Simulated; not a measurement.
# ThCl4 (I4_1/amd): S_Cl, q = −1

Wanted: the geometry of S_Cl at charge −1 in ThCl4 (I4_1/amd), and the states that it brings. We take a cell of 40 host atoms with 1 Cl taken out and 1 S put in.

Program: an electronic-structure code. Level of theory: plane-wave PAW DFT, PBEsol and r2SCAN; relaxation and single points of a defect supercell at fixed charge in a uniform background. Results are calculated unless marked as measured.

## Step 1: The structure

The cell holds 40 atoms: 8 Th, 31 Cl and 1 S. Cell: a = 11.295 Å, b = 11.295 Å, c = 11.947 Å, α = 58.1°, β = 58.1°, γ = 63.9°. It derives from ThCl4 (space group I4_1/amd). Nearest the centre at fractional (0.621, 0.306, 0.694): S11 at 0.00 Å, Th7 at 2.71 Å, Th4 at 2.89 Å, Cl36 at 3.13 Å, Cl24 at 3.16 Å, Cl19 at 3.46 Å, Cl30 at 3.46 Å, Cl13 at 3.61 Å. The cell carries charge −1.

The host's dielectric constants go in as inputs: (4.06, 4.06, 3.65) for the electrons alone, (11.69, 11.69, 6.61) with the ions, computed on the host (DFPT, PBEsol).

The cell's shortest repeat is 11.3 Å.

## Step 2: Relaxation, PBEsol

Random displacements of about 0.08 Å break the site symmetry at the start, so that the relaxation can reach a distorted minimum if there is one. Forces are taken at one point at (¼, ¼, ¼). The cell holds 1 electron more than the neutral one, with a uniform background that keeps it neutral on the whole.

File qm1.relax/input.yaml:

```yaml
crystal:
  lattice:
    - [0.0, 8.44763865, 7.49706721]
    - [8.44763865, 0.0, 7.49706721]
    - [8.44763865, 8.44763865, 0.0]
  atoms:
    - { symbol: Th, position: [0.125, 0.625, 0.875] }
    - { symbol: Th, position: [0.375, 0.875, 0.125] }
    - { symbol: Th, position: [0.625, 0.125, 0.375] }
    - { symbol: Th, position: [0.875, 0.375, 0.625] }
    - { symbol: Th, position: [0.0, 0.0, 0.0] }
    - { symbol: Th, position: [0.25, 0.25, 0.25] }
    - { symbol: Th, position: [0.5, 0.5, 0.5] }
    - { symbol: Th, position: [0.75, 0.75, 0.75] }
    - { symbol: Cl, position: [0.12067919, 0.80618994, 0.19381006] }
    - { symbol: Cl, position: [0.37067919, 0.05618994, 0.44381006] }
    - { symbol: Cl, position: [0.62067919, 0.30618994, 0.69381006] }
    - { symbol: Cl, position: [0.87067919, 0.55618994, 0.94381006] }
    - { symbol: Cl, position: [0.24567919, 0.43118994, 0.75432081] }
    - { symbol: Cl, position: [0.49567919, 0.68118994, 0.00432081] }
    - { symbol: Cl, position: [0.74567919, 0.93118994, 0.25432081] }
    - { symbol: Cl, position: [0.99567919, 0.18118994, 0.50432081] }
    - { symbol: Cl, position: [0.12932081, 0.44381006, 0.37067919] }
    - { symbol: Cl, position: [0.37932081, 0.69381006, 0.62067919] }
    - { symbol: Cl, position: [0.62932081, 0.94381006, 0.87067919] }
    - { symbol: Cl, position: [0.87932081, 0.19381006, 0.12067919] }
    - { symbol: Cl, position: [0.00432081, 0.81881006, 0.68118994] }
    - { symbol: Cl, position: [0.25432081, 0.06881006, 0.93118994] }
    - { symbol: Cl, position: [0.50432081, 0.31881006, 0.18118994] }
    - { symbol: Cl, position: [0.75432081, 0.56881006, 0.43118994] }
    - { symbol: Cl, position: [0.06881006, 0.25432081, 0.74567919] }
    - { symbol: Cl, position: [0.31881006, 0.50432081, 0.99567919] }
    - { symbol: Cl, position: [0.56881006, 0.75432081, 0.24567919] }
    - { symbol: Cl, position: [0.81881006, 0.00432081, 0.49567919] }
    - { symbol: Cl, position: [0.19381006, 0.87932081, 0.80618994] }
    - { symbol: Cl, position: [0.44381006, 0.12932081, 0.05618994] }
    - { symbol: Cl, position: [0.69381006, 0.37932081, 0.30618994] }
    - { symbol: Cl, position: [0.94381006, 0.62932081, 0.55618994] }
    - { symbol: Cl, position: [0.05618994, 0.37067919, 0.12932081] }
    - { symbol: Cl, position: [0.30618994, 0.62067919, 0.37932081] }
    - { symbol: Cl, position: [0.55618994, 0.87067919, 0.62932081] }
    - { symbol: Cl, position: [0.80618994, 0.12067919, 0.87932081] }
    - { symbol: Cl, position: [0.18118994, 0.99567919, 0.31881006] }
    - { symbol: Cl, position: [0.43118994, 0.24567919, 0.56881006] }
    - { symbol: Cl, position: [0.68118994, 0.49567919, 0.81881006] }
    - { symbol: Cl, position: [0.93118994, 0.74567919, 0.06881006] }
  supercell: [1, 1, 1]
  defects: [{ substitution: { at: 10, symbol: S } }]
total_charge: -1
basis:
  ecutwfc: 420
  xc_grid: 2
hamiltonian:
  xc: pbesol
kpoints:
  mp_grid: { grid: [1, 1, 1], shift: [0.25, 0.25, 0.25] }
scf:
  occupations: { method: fixed }
  max_iter: 60
output:
  forces: true
  charged_corrections: { epsilon: [4.06, 4.06, 3.65], static_epsilon: [11.69, 11.69, 6.61] }
relax:
  f_tol: 0.02
  max_steps: 80
  random_displacement: { amplitude: 0.08, seed: 8655 }
checkpoint:
  write: "../qm1.relax.run"
  compress: false
  write_wavefunctions: true
  write_every: 100000
```

The run is started by

```console
dft run input.yaml --threads 4 --pin off --max-ram 7536MiB --backend cpu --events-out ev --progress --plain --runs-dir out
```

Numbers of over 12 decimals in the logs are rounded to 6 here.

The program printed:

```text
[... repeated set-up lines and file paths are left out, and long positions are rounded to six places ...]
Engine: dft, aarch64-unknown-linux-gnu
Pseudopotentials: kind: paw
Pseudopotential: Th, paw, valence charge 12, recommended cutoff 420 eV (normal), Th.paw
Pseudopotential: Cl, paw, valence charge 7, recommended cutoff 420 eV (normal), Cl.paw
Pseudopotential: S, paw, valence charge 6, recommended cutoff 420 eV (normal), S.paw
Functional definition: PBEsol
  exchange = pbesol_x
  correlation = pbesol_c
Crystal: 40 atoms, lattice volume = 1070.020 Å³
Basis set: ecut = 420 eV, 20853 PW (Γ), exchange–correlation on 160×160×160 points (8 copies of the dense FFT grid, shifted against one another)
Bands: 200, of which v1, the nominal top of the filled ones, is band 160 counted from 1 (159 counted from 0)
Symmetry: 1 space group operations
k-points: 1
Non-local potential: Th, projectors of the file, l = 0: 3, l = 1: 2, l = 2: 2, l = 3: 3
Non-local potential: Cl, projectors of the file, l = 0: 2, l = 1: 2, l = 2: 2
Non-local potential: S, projectors of the file, l = 0: 2, l = 1: 2, l = 2: 2
PAW form: soft (Blöchl's): semilocal exchange-correlation on the pseudo side does not see the compensation charge
PAW frozen core: Th, regenerated for the run's functional, and the local potential with it (the file was generated under x = pbe(κ = 0.804, μ = 0.219515), c = pbe(β = 0.066725))
PAW frozen core: Cl, regenerated for the run's functional, and the local potential with it (the file was generated under x = pbe(κ = 0.804, μ = 0.219515), c = pbe(β = 0.066725))
PAW frozen core: S, regenerated for the run's functional, and the local potential with it (the file was generated under x = pbe(κ = 0.804, μ = 0.219515), c = pbe(β = 0.066725))
PAW one-centre angular grid: Th, 590 points (default); XC on 64 Gauss nodes
PAW one-centre angular grid: Cl, 110 points (default); XC on 64 Gauss nodes
PAW one-centre angular grid: S, 110 points (default); XC on 64 Gauss nodes
Initial density: superposition of atomic densities (neutral atoms scaled as one to the charged cell's electrons: chi_scale 0, normalization atom), corrected by the library's trained network
Initial wavefunctions: pseudopotential atomic-orbital guess
Functional: x = pbesol(κ = 0.804, μ = 0.123457), c = pbesol(β = 0.046)
SCF iter   1: F=—  HF=-138296.573964 eV  |F-HF|=—  |Δ(HF+E_count)|=         —  Δρ=6.75e-3  dr2=8.08e-1  ethr=1.77e-3  ⟨swp⟩=4.0  Hψ=666  notcnv=0  defer=35
preconditioner: auto → Resta (q_TF=auto, 2.231 Å⁻¹)  ε∞=4.7  [insulator: Δε(μ)=2.330 eV  Ē_g=10.343 eV  n_scr=188 (ndim 8)  ℏωp=19.8 eV  f_vac=0.060  ε∞_Penn≈4.7]
SCF iter   2: F=—  HF=-138296.414388 eV  |F-HF|=—  |Δ(HF+E_count)|=   1.60e-1  Δρ=2.87e-3  dr2=1.38e-1  ethr=2.52e-4  ⟨swp⟩=3.0  Hψ=317  notcnv=0  defer=38
SCF iter   3: F=—  HF=-138296.400282 eV  |F-HF|=—  |Δ(HF+E_count)|=   1.41e-2  Δρ=9.21e-4  dr2=1.33e-2  ethr=4.33e-5  ⟨swp⟩=3.0  Hψ=266  notcnv=0  defer=38
SCF iter   4: F=—  HF=-138296.401881 eV  |F-HF|=—  |Δ(HF+E_count)|=   1.60e-3  Δρ=2.61e-4  dr2=1.32e-3  ethr=4.16e-6  ⟨swp⟩=3.0  Hψ=350  notcnv=0  defer=38
SCF iter   5: F=—  HF=-138296.403619 eV  |F-HF|=—  |Δ(HF+E_count)|=   1.74e-3  Δρ=1.04e-4  dr2=3.25e-4  ethr=4.11e-7  ⟨swp⟩=3.0  Hψ=333  notcnv=0  defer=37
SCF iter   6: F=—  HF=-138296.403684 eV  |F-HF|=—  |Δ(HF+E_count)|=   6.50e-5  Δρ=4.27e-5  dr2=3.46e-5  ethr=1.02e-7  ⟨swp⟩=3.0  Hψ=335  notcnv=0  defer=37
SCF iter   7: F=-138296.403716 eV  HF=-138296.403716 eV  |F-HF|=1.43e-7  |Δ(HF+E_count)|=   3.17e-5  Δρ=1.58e-5  dr2=5.38e-6  ethr=3.12e-9  ⟨swp⟩=6.0  Hψ=625  notcnv=0
SCF 1 converged in 7 iterations: F = -138296.403716 eV  dr2 = 5.38e-6
  greatest PAW one-centre occupation: 0.980 electrons in one spin orbital (limit 2), on the Th atom at site 0 (counted from 0), in its partial waves of l = 0
relax step   1: F+E_penalty+E_count = -138296.40371567 eV  Δ(F+E_penalty+E_count) = +0.000e0 eV  max|allowed force component| = 2.833e0 eV/Å  Δτ_max = 0.0000 Å  (7 SCF iters, dr2 threshold 1.00e-5 eV, accepted)
[... the SCF cycles and remarks between the steps are left out from here to the last step ...]
relax step   2: F+E_penalty+E_count = -138297.50661805 eV  Δ(F+E_penalty+E_count) = -1.103e0 eV  max|allowed force component| = 1.272e0 eV/Å  Δτ_max = 0.1930 Å  (6 SCF iters, dr2 threshold 1.00e-4 eV, accepted)
relax step   3: F+E_penalty+E_count = -138297.64882130 eV  Δ(F+E_penalty+E_count) = -1.422e-1 eV  max|allowed force component| = 3.335e-1 eV/Å  Δτ_max = 0.1151 Å  (5 SCF iters, dr2 threshold 1.00e-4 eV, accepted)
relax step   4: F+E_penalty+E_count = -138297.69043779 eV  Δ(F+E_penalty+E_count) = -4.162e-2 eV  max|allowed force component| = 5.481e-2 eV/Å  Δτ_max = 0.0641 Å  (6 SCF iters, dr2 threshold 7.65e-6 eV, accepted)
SCF iter   1: F=—  HF=-138297.691251 eV  |F-HF|=—  |Δ(HF+E_count)|=         —  Δρ=4.00e-4  dr2=2.38e-3  ethr=8.52e-6  ⟨swp⟩=5.0  Hψ=429  notcnv=0  defer=38
SCF iter   2: F=—  HF=-138297.690782 eV  |F-HF|=—  |Δ(HF+E_count)|=   4.69e-4  Δρ=1.88e-4  dr2=3.79e-4  ethr=7.44e-7  ⟨swp⟩=2.0  Hψ=343  notcnv=0  defer=38
SCF iter   3: F=—  HF=-138297.690718 eV  |F-HF|=—  |Δ(HF+E_count)|=   6.41e-5  Δρ=5.09e-5  dr2=3.05e-5  ethr=1.19e-7  ⟨swp⟩=2.0  Hψ=318  notcnv=0  defer=36
SCF iter   4: F=—  HF=-138297.692003 eV  |F-HF|=—  |Δ(HF+E_count)|=   1.29e-3  Δρ=1.23e-5  dr2=3.38e-6  ethr=9.53e-9  ⟨swp⟩=2.0  Hψ=284  notcnv=0  defer=35
SCF iter   5: F=—  HF=-138297.692003 eV  |F-HF|=—  |Δ(HF+E_count)|=   1.26e-7  Δρ=4.34e-6  dr2=3.70e-7  ethr=1.06e-9  ⟨swp⟩=3.0  Hψ=343  notcnv=0  defer=35
SCF iter   6: F=-138297.692004 eV  HF=-138297.692004 eV  |F-HF|=1.08e-8  |Δ(HF+E_count)|=   1.34e-7  Δρ=1.54e-6  dr2=5.34e-8  ethr=3.13e-11  ⟨swp⟩=6.0  Hψ=625  notcnv=0
SCF 5 converged in 6 iterations: F = -138297.692004 eV  dr2 = 5.34e-8
relax step   5: F+E_penalty+E_count = -138297.69200351 eV  Δ(F+E_penalty+E_count) = -1.566e-3 eV  max|allowed force component| = 1.706e-2 eV/Å  Δτ_max = 0.0152 Å  (6 SCF iters, accepted)
NSCF: frozen V_eff on 1 k-points
the band table was solved once a step of the walk had ended and its energy, with any forces and stress, was formed, with the checks that follow a solve (955 applications of the Hamiltonian). They found nothing against the state; [...]
SCF converged after 6 iterations
Free energy (F): -138297.692004 eV
Harris-Foulkes:  -138297.692004 eV  (|F-HF|=1.08e-8)
Internal energy: -138297.692004 eV  (E = F + TS)
E sigma→0 (E₀):  -138297.692004 eV
Fermi energy:    5.026621 eV
--- Per-component energies (eV) ---
  E_band       = -1212.153909
  E_kinetic    = 6918.845960
  E_local      = -12466.422084  (includes V_loc(G=0)·N_el)
  E_nonlocal   = 2205.954580
  E_hartree    = 3858.750241
  E_xc         = -6482.008957
  E_vxc        = -5287.569212  (∫ρ·V_xc dr)
  E_paw        = -115469.049554  (= ΣΔE_a)
  E_vpaw       = -300.465239  (= ΣTr[D̂ρ^β])
  E_aug_tail   = 0.002910  (compensation charges beyond the density's cutoff)
  E_ewald      = -16867.357073
  E_core_change = 3.591974  (= ΣΔE_core)
  E_smearing   = -0.000000  (= −TS)
  E_closure    = 0.000000  (closes the sum)
  E_deformation_potential = -12.259883  (in the stress; not in F)
  Σ components = -138297.692004   (vs F -138297.692004, Δ=0.00e0)
--- Forces (eV/Å), atoms counted from 1 ---
  atom   1  Th     0.00917029    -0.01050004    -0.00274314
  atom   2  Th    -0.00588343    -0.00534751    -0.00072735
  atom   3  Th    -0.00668501     0.00753535    -0.00065607
  atom   4  Th     0.00287824    -0.00556229    -0.00392261
  atom   5  Th    -0.00533350    -0.00157858    -0.00081939
  atom   6  Th     0.00322543    -0.00807380     0.00027574
  atom   7  Th     0.00465316    -0.01101511     0.00494466
  atom   8  Th    -0.00612219     0.00821989     0.00431413
  atom   9  Cl     0.00024472     0.00675196     0.00099168
  atom  10  Cl    -0.00108325     0.00102582    -0.00088633
  atom  11  S     -0.00595451    -0.00365238     0.00952755
  atom  12  Cl    -0.00017149    -0.00180986     0.00237652
  atom  13  Cl    -0.00833316     0.00323148    -0.00000451
  atom  14  Cl     0.00363105    -0.00007061    -0.00122514
  atom  15  Cl     0.00257525     0.00026314    -0.00286991
  atom  16  Cl     0.00114545     0.00067600     0.00375340
  atom  17  Cl    -0.00029672    -0.00090051    -0.00059362
  atom  18  Cl    -0.00712689    -0.00110829     0.00475431
  atom  19  Cl     0.00579591    -0.00088514    -0.00533150
  atom  20  Cl     0.00312356    -0.00073460     0.00041657
  atom  21  Cl     0.00019749     0.00137288    -0.00273723
  atom  22  Cl     0.00117838     0.00361453     0.00063361
  atom  23  Cl     0.00107210    -0.00236570     0.00169941
  atom  24  Cl    -0.00071719     0.00675000    -0.01705693
  atom  25  Cl    -0.00051547     0.00007984    -0.00211810
  atom  26  Cl     0.00028692     0.00565559    -0.00055313
  atom  27  Cl     0.00067101     0.00348021    -0.00177595
  atom  28  Cl     0.00137747    -0.00658425     0.00265181
  atom  29  Cl     0.00178835     0.00074961     0.00084043
  atom  30  Cl     0.00160644     0.00136388     0.00004257
  atom  31  Cl     0.00198296    -0.00006418     0.00143117
  atom  32  Cl    -0.00190864    -0.00316838     0.00187608
  atom  33  Cl    -0.00079439     0.00760755    -0.00181961
  atom  34  Cl    -0.00036573     0.00349176    -0.00074612
  atom  35  Cl     0.00122645    -0.00371739     0.00020503
  atom  36  Cl     0.00072731    -0.00149142     0.00797566
  atom  37  Cl     0.00152390     0.00016698    -0.00115158
  atom  38  Cl     0.00195184     0.00080859    -0.00230334
  atom  39  Cl    -0.00094316     0.00330454    -0.00050150
  atom  40  Cl     0.00019616     0.00241713     0.00194968
  max |Σ_I F_I| component: 1.17e-4 eV/Å
--- Charged-cell corrections in eV (Makov–Payne, q = -1.000 e, ε = [11.690, 11.690, 6.610]) ---
  F (periodic)     = -138297.692004  (uncorrected; the corrections below are reported, never added to it)
  E_corr1          = +0.210126  (monopole, q²α_M/2ε̄L, of the cell on which ε is isotropic)
  F Makov-Payne    = -138297.481877  (F + E_corr1; no measured alignment; for a localised charge, not one spread in a band: unchecked)
  no potential alignment in this run, which stands beside a crystal: run the host's input off dft write-host-input, and read the two finished runs by dft place-levels (neither reads a slab, a wire or a sheet, whose cell leaves a vacuum)
--- Band table (eV) ---
  k-point 0: bands = ["-33.8178", "-33.8127", "-33.7981", "-33.7921", [... 192 left out ...] "8.4319", "8.4461", "8.4547", "8.4726"]
--- Relaxed structure (5 steps of the walk, 5 accepted, 0 SCFs on fresh bases) ---
  F+E_penalty+E_count = -138297.69200351 eV   max|allowed force component| = 1.706e-2 eV/Å
  atoms:
    - { symbol: Th, position: [0.125896, 0.625525, 0.873516] }
    - { symbol: Th, position: [0.374559, 0.874642, 0.126397] }
    - { symbol: Th, position: [0.623927, 0.127719, 0.375317] }
    - { symbol: Th, position: [0.856182, 0.372824, 0.628291] }
    - { symbol: Th, position: [-0.000374, 0.002705, -0.001816] }
    - { symbol: Th, position: [0.247781, 0.250815, 0.251691] }
    - { symbol: Th, position: [0.507754, 0.495423, 0.505550] }
    - { symbol: Th, position: [0.749474, 0.749301, 0.749891] }
    - { symbol: Cl, position: [0.119555, 0.807889, 0.193601] }
    - { symbol: Cl, position: [0.373746, 0.053853, 0.440739] }
    - { symbol: S, position: [0.621444, 0.309523, 0.691928] }
    - { symbol: Cl, position: [0.866947, 0.560473, 0.947365] }
    - { symbol: Cl, position: [0.238567, 0.435657, 0.752823] }
    - { symbol: Cl, position: [0.492055, 0.683593, 0.003288] }
    - { symbol: Cl, position: [0.747057, 0.932002, 0.256309] }
    - { symbol: Cl, position: [1.000968, 0.174775, 0.506562] }
    - { symbol: Cl, position: [0.123678, 0.445950, 0.367822] }
    - { symbol: Cl, position: [0.376497, 0.696086, 0.622932] }
    - { symbol: Cl, position: [0.627831, 0.944706, 0.869236] }
    - { symbol: Cl, position: [0.878341, 0.196644, 0.119055] }
    - { symbol: Cl, position: [0.004280, 0.818112, 0.679934] }
    - { symbol: Cl, position: [0.253672, 0.070381, 0.930193] }
    - { symbol: Cl, position: [0.501378, 0.320890, 0.182695] }
    - { symbol: Cl, position: [0.756530, 0.579276, 0.421749] }
    - { symbol: Cl, position: [0.059767, 0.254231, 0.746393] }
    - { symbol: Cl, position: [0.319061, 0.504222, 0.994570] }
    - { symbol: Cl, position: [0.569657, 0.760730, 0.240712] }
    - { symbol: Cl, position: [0.817229, 0.006055, 0.496483] }
    - { symbol: Cl, position: [0.193167, 0.881554, 0.804514] }
    - { symbol: Cl, position: [0.440050, 0.132156, 0.055567] }
    - { symbol: Cl, position: [0.694535, 0.378172, 0.304872] }
    - { symbol: Cl, position: [0.937349, 0.632083, 0.555683] }
    - { symbol: Cl, position: [0.055767, 0.371030, 0.128634] }
    - { symbol: Cl, position: [0.309425, 0.623168, 0.377161] }
    - { symbol: Cl, position: [0.554638, 0.872303, 0.629858] }
    - { symbol: Cl, position: [0.800941, 0.111731, 0.889994] }
    - { symbol: Cl, position: [0.178475, 0.997161, 0.317963] }
    - { symbol: Cl, position: [0.426569, 0.247972, 0.565680] }
    - { symbol: Cl, position: [0.681247, 0.494810, 0.826001] }
    - { symbol: Cl, position: [0.933871, 0.745155, 0.068646] }
```

Run time: 43 s. Hardware: 4 threads of Arm Neoverse V1, shared host; peak memory 1.5 GiB; 2.7 min of CPU time.

The steps of the relaxation:

```tsv
step	energy less that of the first step (eV)	largest force component (eV/Å)
1	0.0000	2.8325
2	-1.1029	1.2717
3	-1.2451	0.3335
4	-1.2867	0.0548
5	-1.2883	0.0171
```

The atoms that moved most (Å, from the sites as typed, ahead of the random displacement, the mean shift of all atoms taken out):

```tsv
atom	dx	dy	dz	length
Th4	0.001	-0.118	-0.154	0.194
Th7	0.000	0.126	0.027	0.129
Cl36	0.006	0.059	-0.103	0.119
Cl24	0.000	-0.048	0.099	0.110
Cl16	-0.044	0.077	-0.005	0.088
Cl39	0.045	0.074	-0.002	0.087
Cl25	-0.003	-0.057	-0.065	0.086
Cl17	-0.014	-0.059	-0.023	0.064
```

The relaxed structure:

```xyz
40
Lattice="0.0000 8.4476 7.4971 8.4476 0.0000 7.4971 8.4476 8.4476 0.0000" Properties=species:S:1:pos:R:3 pbc="T T T"
Th   12.6634    8.4427    5.6335
Th    8.4564    4.2319    9.3653
Th    4.2495    8.4413    5.6351
Th    8.4571   12.5403    9.2139
Th    0.0075   -0.0185    0.0175
Th    4.2450    4.2194    3.7380
Th    8.4559    8.5600    7.5209
Th   12.6646   12.6661   11.2364
Cl    8.4602    2.6454    6.9531
Cl    4.1781    6.8805    3.2057
S     8.4599   11.0949    6.9795
Cl   12.7377   15.3267   10.7015
Cl   10.0398    8.3749    5.0547
Cl    5.8025    4.1845    8.8139
Cl   10.0384    8.4761   12.5880
Cl    5.7557   12.7351    8.8146
Cl    6.8745    4.1520    4.2705
Cl   11.1426    8.4428    8.0412
Cl   15.3235   12.6467   11.7894
Cl    2.6669    8.4256    8.0592
Cl   12.6549    5.7800    6.1655
Cl    8.4525   10.0009    2.4294
Cl    4.2541    5.7788    6.1646
Cl    8.4563    9.9537   10.0146
Cl    8.4529    6.8101    2.3541
Cl   12.6613   11.0971    6.1722
Cl    8.4598    6.8457    9.9740
Cl    4.2453   11.0978    6.1722
Cl   14.2433    8.4280    8.0573
Cl    1.5858    4.1868    4.2899
Cl    5.7701    8.4426    8.0422
Cl   10.0338   12.6126   11.7661
Cl    4.2210    1.5577    3.1997
Cl    8.4504    5.8000    6.9917
Cl   12.6897   10.0062   10.6979
Cl    8.4622   14.2844    6.8424
Cl   11.1097    4.1937    8.8138
Cl    6.8734    8.3822    5.0571
Cl   11.1577   12.7327    8.8170
Cl    6.8747    8.4689   12.5878
```

The largest force component ends at 0.0171 eV/Å, within the tolerance of 0.02 eV/Å. The energy fell by 1.29 eV, counted from the randomly displaced start.

Neighbours of S11 at the end:

```tsv
atom	distance (Å)
Th7	2.592
Th4	2.661
Cl36	3.192
Cl24	3.243
Cl30	3.476
Cl19	3.484
Cl39	3.652
Cl16	3.657
Cl38	3.684
Cl13	3.688
```

[end of part 1 of 2]

[Logs are printed without paths, hosts, clocks, repeated set-up lines and the standing remarks that a program may print on its own settings, such as how far it seeks lower states.]

[Hosts, paths, dates, database ids (printed as entryN), source tags and the programs' standing remarks are cut or masked in the printed files.]

[A defect's name tells the site on which it was built; relaxed atoms can leave that site.]

[For some hosts the program warned that the k-mesh of the response run may be too coarse for force constants and the static dielectric constant; such warnings are not shown here.]
